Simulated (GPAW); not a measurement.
# O K-edge XANES of Rb2O (R-3m), part 3 of 3

What does one-electron theory with a core hole give for the O K edge of Rb2O (R-3m)?

GPAW 26.7.0; X-ray absorption from dipole matrix elements to empty bands, plane-wave PAW LDA.

So far. Step 5 (Spectrum with FCH, O atom 3): The hole costs E(hole) − E(ground) = 527.93 eV, and the lowest empty level of the hole cell on the spectrum's mesh lies at 2.87 eV, which puts the zero at 530.79 eV. One term is added: -8.83 eV, since the hole is spin-paired here and a spin-polarised one costs that much less in the free atom (computed apart). The photon energy is then 521.96 eV.

## Step 8: Spectrum with FCH, O atom 3

A smaller cell brings the holes closer; here they are 4.3 Å apart.

Changed against the first core-hole run: supercell atoms from 9 to 3; the field's mesh follows (2×2×2 to 4×4×4).

Contents of xas.py:

```python
import numpy as np
from ase import Atoms
from ase.parallel import parprint, paropen
from gpaw import GPAW, PW, FermiDirac, Mixer, MixerDif, setup_paths
from gpaw.test import gen
setup_paths.insert(0, '.')
gen('O', name='fch1s', xcname='LDA', corehole=(1, 0, 1), write_xml=True)
from gpaw.mpi import world
world.barrier()

atoms = Atoms('Rb2O',
    cell=[[-4.32497569, 0, 0],
     [2.16248784, -3.74553881, 0],
     [2.16248784, 1.24851294, 5.93898765]],
    scaled_positions=[[0.476398, 0.738199, 0.214597],
     [0.523602, 0.261801, 0.785403],
     [0, 0, 0]],
    pbc=True)
atoms.calc = calc = GPAW(legacy_gpaw=True, mode=PW(500, force_complex_dtype=True), xc='LDA', setups={2: 'fch1s'},
    kpts={'size': (4, 4, 4), 'gamma': True}, occupations=FermiDirac(0.02),
    charge=0, mixer=Mixer(0.1, 5, 50), maxiter=150,
    convergence={'density': 0.0001, 'eigenstates': 1e-6}, txt='scf.txt')
energy = atoms.get_potential_energy() + calc.get_reference_energy()
ef = calc.get_fermi_level()
out = dict(energy=energy, fermi=ef, forces=atoms.get_forces().tolist())
parprint(f'all-electron energy {energy:.4f} eV, Fermi level {ef:.4f} eV')
ev = np.array([[calc.get_eigenvalues(k, s) for k in range(len(calc.get_ibz_k_points()))] for s in range(calc.get_number_of_spins())])
out['homo'], out['lumo'], out['counts'] = ev[ev < ef].max(), ev[ev > ef].min(), sorted(set((ev < ef).sum((0, 2)).tolist()))
out['filled'] = (ev[:, 0] < ef).sum(1).tolist()

from ase.units import Ha
from gpaw.xas import dipole_matrix_elements
nb = int(calc.get_number_of_electrons() / 2) + 60
top, nb = nb, nb + 8 + nb // 12
nscf = calc.fixed_density(kpts={'size': (4, 4, 4), 'gamma': True}, nbands=nb,
    convergence={'bands': top, 'eigenstates': 1e-5}, maxiter=60, txt='nscf.txt')
cell = atoms.cell.array
ops = [cell.T @ U.T @ np.linalg.inv(cell.T) for U in nscf.wfs.kd.symmetry.op_scc]
filled = [12]  # bands filled in the ground state, by spin
E = np.arange(-6, 34, 0.1)
fwhm = np.interp(E, [4, 25], [0.9, 3.5])
Y, X, zero, highest = 0, 0, 1e9, 1e9
for spin in range(nscf.get_number_of_spins()):
    wfs = nscf.wfs
    A = dipole_matrix_elements(wfs.setups[2])
    eps = np.zeros((wfs.kd.nibzkpts, nb))
    d = np.zeros((3, A.shape[1], wfs.kd.nibzkpts, nb), complex)
    for kpt in wfs.kpt_u:
        if kpt.s == spin and 2 in kpt.P_ani:
            eps[kpt.k] = kpt.eps_n * Ha
            d[:, :, kpt.k] = (kpt.weight * wfs.nspins / 2) ** 0.5 * np.inner(A, kpt.P_ani[2])
    world.sum(eps)
    world.sum(d)
    T = np.einsum('amkn,bmkn->abkn', d, d.conj()).real
    T = sum(np.einsum('ai,ijkn,bj->abkn', R, T, R) for R in ops) / len(ops)
    empty = np.ones_like(eps, bool) & (np.arange(nb) >= filled[spin])
    zero, highest = min(zero, eps[empty].min()), min(highest, eps[:, top - 1].min())
    lines = [(eps, T, empty)] if spin == 0 else lines + [(eps, T, empty)]
for eps, T, empty in lines:
    f = np.einsum('aakn->akn', T).reshape(3, -1)
    x = eps.ravel() - zero
    w = np.interp(x, E, fwhm) / 2.35482
    g = np.exp(-0.5 * ((E[:, None] - x) / w) ** 2) / (w * (2 * np.pi) ** 0.5)
    Y = Y + (f * empty.ravel()) @ g.T
    X = X + (f * ~empty.ravel()) @ g.T
out.update(E=E.round(2).tolist(), xas=Y.tolist(), xes=X.tolist(), zero=zero, valid=highest - zero, nk=len(eps), nb=nb)
for i in range(0, len(E), 10):
    parprint(f'{E[i]:7.2f}', *(f'{v:10.3e}' for v in Y[:, i]))
import json
with paropen('out.json', 'w') as f:
    json.dump(out, f)
```

Started as:

```sh
OMP_NUM_THREADS=1 mpirun -n 2 gpaw python xas.py
```

Numbers of over 12 decimals in the logs are rounded to 6 here.

The program printed:

```text
Input parameters:
  convergence: {density: 0.0001,
                eigenstates: 1e-06}
  kpts: {gamma: True,
         size: (4, 4, 4)}
  maxiter: 150
  mixer: {backend: pulay,
          beta: 0.1,
          method: separate,
          nmaxold: 5,
          weight: 50}
  mode: {ecut: 500.0,
         force_complex_dtype: True,
         name: pw}
  occupations: {fixmagmom: False,
                name: fermi-dirac,
[...]
*p    :    -0.067100
*d    :     0.000000
--------------------------------

Diagonalizing with gridspacing h=0.050

state   all-electron     PAW
-------------------------------
2s:      -1.594915    -1.596334
2p:      -1.067100    -1.073375
*d:                   -0.060686
*f:                   -0.013559
-------------------------------
all-electron energy -163524.2608 eV, Fermi level 0.9841 eV
[...]
32.00  5.133e-05  5.133e-05  5.287e-05
  33.00  4.780e-05  4.780e-05  4.552e-05
[key lines of the parts left out:]
Converged after 18 iterations.
Dipole moment: (0.000000, -0.000000, -0.000000) |e|*Ang
Free energy:    -33.506027
Fermi level: 0.98412
```

It took 55 s on 2 MPI ranks of Arm Neoverse V2, shared host; peak memory 0.3 GiB.

These settings depart from the first run's and aren't meant as converged.

The scaled spectrum changes by 15 % r.m.s. The highest intensity below 16 eV goes from 7.7 eV (2.01) to 7.3 eV (2.12).

| E (eV) | first run | this run |
| --- | --- | --- |
| -2.0 | 0.00 | 0.00 |
| -0.5 | 0.00 | 0.00 |
| 1.0 | 0.22 | 0.36 |
| 2.5 | 0.34 | 0.65 |
| 4.0 | 0.86 | 0.81 |
| 5.5 | 1.44 | 1.10 |
| 7.0 | 1.76 | 2.07 |
| 8.5 | 1.69 | 1.30 |
| 10.0 | 1.01 | 1.16 |
| 11.5 | 1.25 | 0.96 |
| 13.0 | 0.87 | 0.96 |
| 14.5 | 0.92 | 1.03 |
| 16.0 | 0.78 | 0.66 |
| 17.5 | 0.87 | 0.89 |
| 19.0 | 1.01 | 1.03 |
| 20.5 | 1.06 | 1.03 |
| 22.0 | 0.99 | 0.91 |
| 23.5 | 0.94 | 0.97 |
| 25.0 | 0.98 | 1.07 |
| 26.5 | 1.06 | 1.04 |
| 28.0 | 1.05 | 1.00 |
| 29.5 | 1.01 | 0.97 |
| 31.0 | 0.99 | 0.97 |

## Step 9: With and without the hole

Both curves are counted from their own zero, so only the shift of weight within the empty states shows.

```
E (eV)  no hole   FCH
  -2.0     0.00  0.00
  -1.0     0.00  0.00
   0.0     0.02  0.01
   1.0     0.68  0.22
   2.0     0.92  0.43
   3.0     0.55  0.65
   4.0     1.11  0.86
   5.0     1.14  1.50
   6.0     1.13  1.16
   7.0     1.17  1.76
   8.0     1.89  1.96
   9.0     1.65  1.34
  10.0     1.18  1.01
  11.0     1.19  1.21
  12.0     1.23  1.16
  13.0     0.86  0.87
  14.0     0.90  0.90
  15.0     0.98  0.89
  16.0     0.73  0.78
  17.0     0.60  0.81
  18.0     0.72  0.93
  19.0     0.83  1.01
  20.0     0.87  1.06
  21.0     0.84  1.05
  22.0     0.78  0.99
  23.0     0.73  0.95
  24.0     0.76  0.95
  25.0     0.82  0.98
  26.0     0.83  1.04
  27.0     0.83  1.07
  28.0     0.83  1.05
  29.0     0.82  1.02
  30.0     0.81  1.01
  31.0     0.83  0.99
  32.0     0.83  0.92
```

With each curve scaled to its own mean, the area from −2 to 6 eV with the hole is 4.2 against 5.1, and the centre of weight from −1 to 20 eV moves by +0.6 eV (first and strongest maxima below 20 eV: 1.5 eV (1.12), 5.5 eV (1.36), 8.3 eV (1.94) and 11.6 eV (1.29) without the hole, 1.8 eV (0.46), 5.2 eV (1.55), 7.7 eV (2.01) and 11.4 eV (1.25) with it): the weight at the onset falls, probably as the absorber's own filled states drop away from the neighbours' empty ones and mix less with them.

## Step 10: Outcome

- absorber and edge: O K, atom 3 of the ground-state input (counted from 1)
- surroundings: 6 Rb at 2.80 Å (distorted octahedral, site symmetry -3m)
- highest intensity below 16 eV: 7.7 eV above the zero, height 2.01
- photon energy of the zero, with the added terms: 522.0 eV (raw 530.8 eV; LDA puts this hole about 4 eV below PBE, itself good to a few eV)

The O K edge of atom 3, with 6 Rb at 2.80 Å (distorted octahedral, site symmetry -3m), has its highest intensity of the first 16 eV at 7.7 eV above the zero, near 530 eV in photon energy (LDA puts this hole about 4 eV below PBE, itself good to a few eV), 2.0 times the mean level of the first 20 eV (Gaussian full width 0.9 eV up to 4 eV, rising linearly to 3.5 eV at 25 eV). With each curve scaled to its own mean, the area from −2 to 6 eV with the hole is 4.2 against 5.1, and the centre of weight from −1 to 20 eV moves by +0.6 eV (first and strongest maxima below 20 eV: 1.5 eV (1.12), 5.5 eV (1.36), 8.3 eV (1.94) and 11.6 eV (1.29) without the hole, 1.8 eV (0.46), 5.2 eV (1.55), 7.7 eV (2.01) and 11.4 eV (1.25) with it): the weight at the onset falls, probably as the absorber's own filled states drop away from the neighbours' empty ones and mix less with them. The neutral-cell energy lies +0.8 eV from the charged-cell zero, a gap made of the charged-cell error and of where the added electron settles. A cell with holes 4.3 Å apart changes the curve by 15 % r.m.s. (10 % after the best shift). At the O K edge of atom 3 polarisation matters most near 3.7 eV, where the curves differ by 1.5 on this scale. The holes are only 6.4 Å apart, so the shape is probably not converged with cell size; no larger cell was run here. The mesh is coarse (0.35 Å⁻¹ between points), so small maxima may be mesh ripples. The structure is a computed Materials Project entry and may be a hypothetical form.

[Banner, clock and machine lines of the logs are left out without a mark of their own.]

[Logs are printed without paths, hosts, clocks, repeated set-up lines and the standing remarks that a program may print on its own settings, such as how far it seeks lower states.]

[Hosts, paths, dates, database ids (printed as entryN), source tags and the programs' standing remarks are cut or masked in the printed files.]

[Lists of maxima count a maximum above −3 eV only where it reaches 4 % of the highest in the window and stands out from its surroundings by 2 % of it (1.5 % where it reaches 55 %); shoulders and weaker maxima are passed over, and of the rest the first, up to two pre-edge ones and the few strongest are named.]
